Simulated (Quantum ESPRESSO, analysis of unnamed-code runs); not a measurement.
# Migration in Be2C (Fm-3m): V_Be hop (3.1 Å), charge −2 (Quantum ESPRESSO), part 2 of 3

Wanted: path and barrier of a jump of Be in Be2C (Fm-3m) at charge −2. The case: V_Be hop (3.1 Å), in a cell of 48 host atoms with 1 Be taken out.

Quantum ESPRESSO 7.5; Quantum ESPRESSO plane-wave DFT, PBE, SSSP 1.3 efficiency PBE potentials; nudged elastic band between two relaxed defect structures at fixed charge in a uniform background.

So far: The structure; Relaxation of the start point, charge −2.

## Step 3: Relaxation of the end point, charge −2

Level of this step: Quantum ESPRESSO plane-wave DFT, PBE, SSSP 1.3 efficiency PBE potentials; relaxation of all atoms of a defect supercell at fixed charge in a uniform background (Quantum ESPRESSO).

The end point is relaxed in the same cell and settings, so that the two energies compare. Atoms more than 3.2 Å from the middle of the hop start where the first relaxation left them, the nearer ones on or close to their ideal places, with small random displacements.

pw.in reads:

```
&CONTROL
  calculation = 'relax'
  prefix = 'pwscf'
  outdir = './tmp'
  pseudo_dir = './pseudo'
  tprnfor = .true.
  disk_io = 'low'
  nstep = 70
  forc_conv_thr = 0.00078
  etot_conv_thr = 0.0001
/
&SYSTEM
  ibrav = 0
  nat = 47
  ntyp = 2
  ecutwfc = 55
  ecutrho = 440
  nbnd = 99
  occupations = 'fixed'
  tot_charge = -2
  nosym = .true.
/
&ELECTRONS
  conv_thr = 5d-08
  electron_maxstep = 100
  mixing_beta = 0.5
/
&IONS
  ion_dynamics = 'bfgs'
/
ATOMIC_SPECIES
Be     9.0122 be_pbe_v1.4.uspp.F.UPF
C     12.0110 C.pbe-n-kjpaw_psl.1.0.0.UPF
CELL_PARAMETERS angstrom
  -4.3323814406    4.3323814406    4.3323814406
   4.3323814406   -4.3323814406    4.3323814406
   4.3323814406    4.3323814406   -4.3323814406
ATOMIC_POSITIONS crystal
Be    -0.0008797078   -0.0015608288    0.2495646942
Be     0.2503318316    0.5011166233    0.4995346082
[... 4 atom lines left out ...]
Be     0.2485981196    0.7487984888    0.2486392334
[... 5 atom lines left out ...]
Be     0.7508093039    0.2493041690    0.2505504445
[... 3 atom lines left out ...]
Be    -0.0011960686    0.2498599384    0.4987572694
Be    -0.0004245380    0.4997375174    0.2510568904
[... 2 atom lines left out ...]
Be     0.2506862934    0.2508544079    0.2516224332
Be     0.2488943275    0.4993517737    0.0003914982
[... 9 atom lines left out ...]
C      0.0015016461    0.0012537841    0.0006999085
[... 1 atom line left out ...]
C      0.0015253277    0.5007551705    0.5002860406
[... 2 atom lines left out ...]
C      0.2507664392    0.2497212881    0.4991651596
C      0.2503121672    0.4989958577    0.2490521195
[... 6 atom lines left out ...]
C      0.7507904656    0.2514128072    0.0000718807
[... 1 atom line left out ...]
C      0.7491638681    0.7501514969    0.5024239538
K_POINTS gamma
```

The run is started by

```bash
> OMP_NUM_THREADS=1 mpirun -n 8 pw.x -in pw.in > pw.out
```

What it wrote:

```text
[shortened: banners, details of potentials and solvers, and blank lines are left out]
[banner, memory and clock lines left out]
     file C.pbe-n-kjpaw_psl.1.0.0.UPF: wavefunction(s)  2S 2P renormalized
     gamma-point specific algorithms are used
     bravais-lattice index     =            0
     lattice parameter (alat)  =      14.1803  a.u.
     unit-cell volume          =    2195.0108 (a.u.)^3
     number of atoms/cell      =           47
     number of atomic types    =            2
     number of electrons       =       190.00
     number of Kohn-Sham states=           99
     kinetic-energy cutoff     =      55.0000  Ry
     charge density cutoff     =     440.0000  Ry
     scf convergence threshold =      5.0E-08
     mixing beta               =       0.5000
     number of iterations used =            8  plain     mixing
     energy convergence thresh.=      1.0E-04
     force convergence thresh. =      7.8E-04
     Exchange-correlation= SLA  PW   PBX  PBC
                           (   1   4   3   4   0   0   0)
     nstep                     =           70
     crystal axes: (cart. coord. in units of alat)
               a(1) = (  -0.577350   0.577350   0.577350 )
               a(2) = (   0.577350  -0.577350   0.577350 )
               a(3) = (   0.577350   0.577350  -0.577350 )
     PseudoPot. # 1 for Be read from file:
     be_pbe_v1.4.uspp.F.UPF
     Pseudo is Ultrasoft, Zval =  4.0
[...]
PseudoPot. # 2 for C  read from file:
     C.pbe-n-kjpaw_psl.1.0.0.UPF
     Pseudo is Projector augmented-wave + core cor, Zval =  4.0
     Shape of augmentation charge: PSQ
     atomic species   valence    mass     pseudopotential
     Be                4.00     9.01220     Be( 1.00)
     C                 4.00    12.01100     C ( 1.00)
     No symmetry found
     site n.     atom                  positions (alat units)
         1        Be     tau(   1) = (   0.1436930   0.1444795  -0.1454953  )
         2        Be     tau(   2) = (   0.4331971   0.1436158   0.1454425  )
         3        Be     tau(   3) = (   0.7194486   0.1401597  -0.1430097  )
         4        Be     tau(   4) = (   0.7222203  -0.1426750   0.1397714  )
         5        Be     tau(   5) = (  -0.1450618   0.1451689   0.1450148  )
         6        Be     tau(   6) = (   0.4290372   0.4321344  -0.1441140  )
         7        Be     tau(   7) = (   0.4323427  -0.1452389   0.4322953  )
         8        Be     tau(   8) = (   0.1446297   0.7271635  -0.1461893  )
[...]
number of k points=     1
                       cart. coord. in units 2pi/alat
        k(    1) = (   0.0000000   0.0000000   0.0000000), wk =   2.0000000
     Dense  grid:   171094 G-vectors     FFT dimensions: (  96,  96,  96)
     Smooth grid:    60660 G-vectors     FFT dimensions: (  72,  72,  72)
     Check: negative core charge=   -0.000001
     starting charge     187.9945, renormalised to     190.0000
     Checking if some PAW data can be deallocated...
     Self-consistent Calculation
     iteration #  1     ecut=    55.00 Ry     beta= 0.50
     total energy              =   -1168.40957627 Ry
     estimated scf accuracy    <       4.48883126 Ry
     iteration #  2     ecut=    55.00 Ry     beta= 0.50
     total energy              =   -1169.54639591 Ry
     estimated scf accuracy    <       0.31335225 Ry
     iteration #  3     ecut=    55.00 Ry     beta= 0.50
     total energy              =   -1169.57715849 Ry
     estimated scf accuracy    <       0.06097061 Ry
[...]
[... 76 further cycles ...]
[...]
estimated scf accuracy    <       0.00000003 Ry
     iteration #  5     ecut=    55.00 Ry     beta= 0.50
     total energy              =   -1169.72679632 Ry
     estimated scf accuracy    <          2.4E-09 Ry
     iteration #  6     ecut=    55.00 Ry     beta= 0.50
     total energy              =   -1169.72679632 Ry
     estimated scf accuracy    <          6.5E-10 Ry
     iteration #  7     ecut=    55.00 Ry     beta= 0.50
     End of self-consistent calculation
          k = 0.0000 0.0000 0.0000 (  7482 PWs)   bands (ev):
   -89.9541 -89.9536 -89.9519 -89.9515 -89.9513 -89.9511 -89.8533 -89.8529
   -89.8516 -89.7399 -89.7390 -89.7387 -89.7343 -89.7334 -89.7329 -89.6897
   -89.6883 -89.6881 -89.6877 -89.6875 -89.6875 -89.6872 -89.6871 -89.6868
   -89.6868 -89.6865 -89.6863 -89.3616 -89.3613 -89.3560 -89.3557  -5.1668
    -2.8226  -2.8215  -2.8206  -2.7809  -2.7808  -2.7799  -2.7640  -2.7635
    -2.6294  -2.6281  -2.6269  -2.0411  -1.4964  -1.4959  -1.4954   3.0131
     3.0132   3.1144   3.2227   3.2229   3.2644   3.2653   3.2658   3.2954
     3.2955   3.2956   3.3740   3.5960   3.5973   3.5985   4.9313   4.9338
[...]
highest occupied, lowest unoccupied level (ev):     9.9032   11.0113
!    total energy              =   -1169.72679632 Ry
     estimated scf accuracy    <          8.8E-11 Ry
     The total energy is the sum of the following terms:
     one-electron contribution =    -424.93294562 Ry
     hartree contribution      =     167.47583276 Ry
     xc contribution           =    -235.94879282 Ry
     ewald contribution        =    -577.77944648 Ry
     one-center paw contrib.   =     -98.54144416 Ry
     convergence has been achieved in   7 iterations
     Forces acting on atoms (cartesian axes, Ry/au):
     atom    1 type  1   force =     0.00033330   -0.00013062    0.00000464
     atom    2 type  1   force =     0.00004128    0.00006432   -0.00017791
     atom    3 type  1   force =     0.00021105    0.00032384   -0.00007347
     atom    4 type  1   force =    -0.00008113   -0.00029018    0.00024956
     atom    5 type  1   force =     0.00017722   -0.00013895    0.00018397
     atom    6 type  1   force =     0.00031602    0.00003361   -0.00002615
     atom    7 type  1   force =     0.00018825   -0.00020808   -0.00016851
     atom    8 type  1   force =    -0.00014484   -0.00028054    0.00003190
[...]
Total force =     0.003768     Total SCF correction =     0.000021
     Energy error            =      3.6E-05 Ry
     Gradient error          =      1.0E-03 Ry/Bohr
     number of scf cycles    =  11
     number of bfgs steps    =  10
     energy             old  =   -1169.7267599781 Ry
     energy             new  =   -1169.7267963178 Ry
     CASE: energy            _new < energy            _old
     new trust radius        =       0.0066356210 bohr
     new conv_thr            =       0.0000000005 Ry
ATOMIC_POSITIONS (crystal)
Be               0.0000342351       -0.0031749424        0.2443647176
Be               0.2528491247        0.5028703797        0.4972793055
Be              -0.0001103586        0.4945653417        0.7465448056
Be              -0.0001168265        0.7499259700        0.4998051779
Be               0.2446314486       -0.0032779759       -0.0002256342
Be               0.2445535783        0.2498814422        0.7465596191
Be               0.2530666975        0.7476319299        0.2527964824
Be               0.5023130182        0.0052625328        0.7552028981
[...]
Check: negative core charge=   -0.000001
     Self-consistent Calculation
     iteration #  1     ecut=    55.00 Ry     beta= 0.50
     total energy              =   -1169.72681725 Ry
     estimated scf accuracy    <       0.00002801 Ry
     iteration #  2     ecut=    55.00 Ry     beta= 0.50
     total energy              =   -1169.72682309 Ry
     estimated scf accuracy    <       0.00000271 Ry
     iteration #  3     ecut=    55.00 Ry     beta= 0.50
     total energy              =   -1169.72682359 Ry
     estimated scf accuracy    <       0.00000023 Ry
     iteration #  4     ecut=    55.00 Ry     beta= 0.50
     total energy              =   -1169.72682362 Ry
     estimated scf accuracy    <       0.00000004 Ry
     iteration #  5     ecut=    55.00 Ry     beta= 0.50
     total energy              =   -1169.72682362 Ry
     estimated scf accuracy    <          2.9E-09 Ry
     iteration #  6     ecut=    55.00 Ry     beta= 0.50
     End of self-consistent calculation
          k = 0.0000 0.0000 0.0000 (  7482 PWs)   bands (ev):
   -89.9563 -89.9557 -89.9555 -89.9551 -89.9548 -89.9545 -89.8556 -89.8555
   -89.8549 -89.7387 -89.7372 -89.7367 -89.7359 -89.7351 -89.7346 -89.6875
   -89.6874 -89.6871 -89.6870 -89.6869 -89.6867 -89.6865 -89.6863 -89.6861
   -89.6861 -89.6859 -89.6855 -89.3572 -89.3569 -89.3549 -89.3536  -5.1677
    -2.8244  -2.8233  -2.8220  -2.7830  -2.7818  -2.7811  -2.7662  -2.7657
    -2.6278  -2.6277  -2.6271  -2.0354  -1.4960  -1.4959  -1.4957   3.0120
     3.0121   3.1130   3.2213   3.2218   3.2666   3.2666   3.2670   3.2932
     3.2933   3.2937   3.3730   3.5956   3.5971   3.5985   4.9329   4.9331
[...]
highest occupied, lowest unoccupied level (ev):     9.9024   11.0120
!    total energy              =   -1169.72682363 Ry
     estimated scf accuracy    <          4.3E-10 Ry
     The total energy is the sum of the following terms:
     one-electron contribution =    -424.99234878 Ry
     hartree contribution      =     167.50396342 Ry
     xc contribution           =    -235.94912440 Ry
     ewald contribution        =    -577.74779329 Ry
     one-center paw contrib.   =     -98.54152058 Ry
     convergence has been achieved in   6 iterations
     Forces acting on atoms (cartesian axes, Ry/au):
     atom    1 type  1   force =     0.00022963    0.00003821    0.00000350
     atom    2 type  1   force =     0.00005534    0.00011835   -0.00003579
     atom    3 type  1   force =     0.00010004    0.00033598   -0.00021038
     atom    4 type  1   force =    -0.00005571   -0.00011096    0.00007931
     atom    5 type  1   force =     0.00019684   -0.00026861    0.00014362
     atom    6 type  1   force =     0.00031910    0.00007386   -0.00012582
     atom    7 type  1   force =    -0.00001879   -0.00014561   -0.00012857
     atom    8 type  1   force =    -0.00000295   -0.00010378    0.00014543
[...]
Total force =     0.002317     Total SCF correction =     0.000039
     Energy error            =      2.7E-05 Ry
     Gradient error          =      5.6E-04 Ry/Bohr
     bfgs converged in  12 scf cycles and  11 bfgs steps
     (criteria: energy <  1.0E-04 Ry, force <  7.8E-04 Ry/Bohr)
     End of BFGS Geometry Optimization
     Final energy             =   -1169.7268236250 Ry
Begin final coordinates
ATOMIC_POSITIONS (crystal)
Be               0.0000342351       -0.0031749424        0.2443647176
Be               0.2528491247        0.5028703797        0.4972793055
Be              -0.0001103586        0.4945653417        0.7465448056
Be              -0.0001168265        0.7499259700        0.4998051779
Be               0.2446314486       -0.0032779759       -0.0002256342
Be               0.2445535783        0.2498814422        0.7465596191
Be               0.2530666975        0.7476319299        0.2527964824
Be               0.5023130182        0.0052625328        0.7552028981
[...]
End final coordinates
```

The steps of the relaxation:

| step | energy less that of the first step (eV) |
| --- | --- |
| 0 | 0.0000 |
| 1 | -1.1548 |
| 2 | -1.7186 |
| 3 | -1.8207 |
| 4 | -1.9022 |
| 5 | -1.9315 |
| 6 | -1.9378 |
| 7 | -1.9426 |
| 8 | -1.9444 |
| 9 | -1.9449 |
| 10 | -1.9454 |
| 11 | -1.9458 |

The atoms that moved most (Å):

| atom | dx | dy | dz | length |
| --- | --- | --- | --- | --- |
| Be21 | -0.009 | -0.162 | 0.001 | 0.162 |
| Be18 | -0.161 | -0.005 | 0.009 | 0.161 |
| Be28 | 0.006 | 0.008 | 0.156 | 0.156 |
| Be26 | -0.007 | 0.155 | -0.009 | 0.155 |
| Be16 | 0.152 | 0.004 | 0.004 | 0.152 |
| Be29 | 0.004 | 0.145 | 0.002 | 0.145 |
| Be22 | -0.005 | -0.001 | -0.144 | 0.144 |
| Be23 | 0.144 | -0.001 | -0.009 | 0.144 |

Neighbours of Be2 at the end:

| atom | distance (Å) |
| --- | --- |
| C38 | 1.808 |
| C43 | 1.883 |
| C34 | 1.887 |
| C37 | 1.888 |
| Be27 | 2.145 |
| Be18 | 2.161 |
| Be21 | 2.161 |
| Be23 | 2.175 |
| Be26 | 2.176 |
| Be17 | 2.187 |

Numbers from this step:

```yaml
highest_filled_level: 9.902 eV
lowest_empty_level: 11.01 eV
r_m_s_move_of_the_farther_half_of_the_atoms: 0.02423 Å
largest_move_from_the_ideal_geometry_of_this_structure_a_common_shift_of_the_far_atoms_taken_out: 0.1673 Å
```

The relaxation gained 1.946 eV and ended with a largest force component of 0.014 eV/Å. The end lies within 1 meV of the start.

(Part 2 of 3 ends here.)

[Logs are printed without paths, hosts, clocks, repeated set-up lines and the standing remarks that a program may print on its own settings, such as how far it seeks lower states.]

[Hosts, paths, dates, database ids (printed as entryN), source tags and the programs' standing remarks are cut or masked in the printed files.]
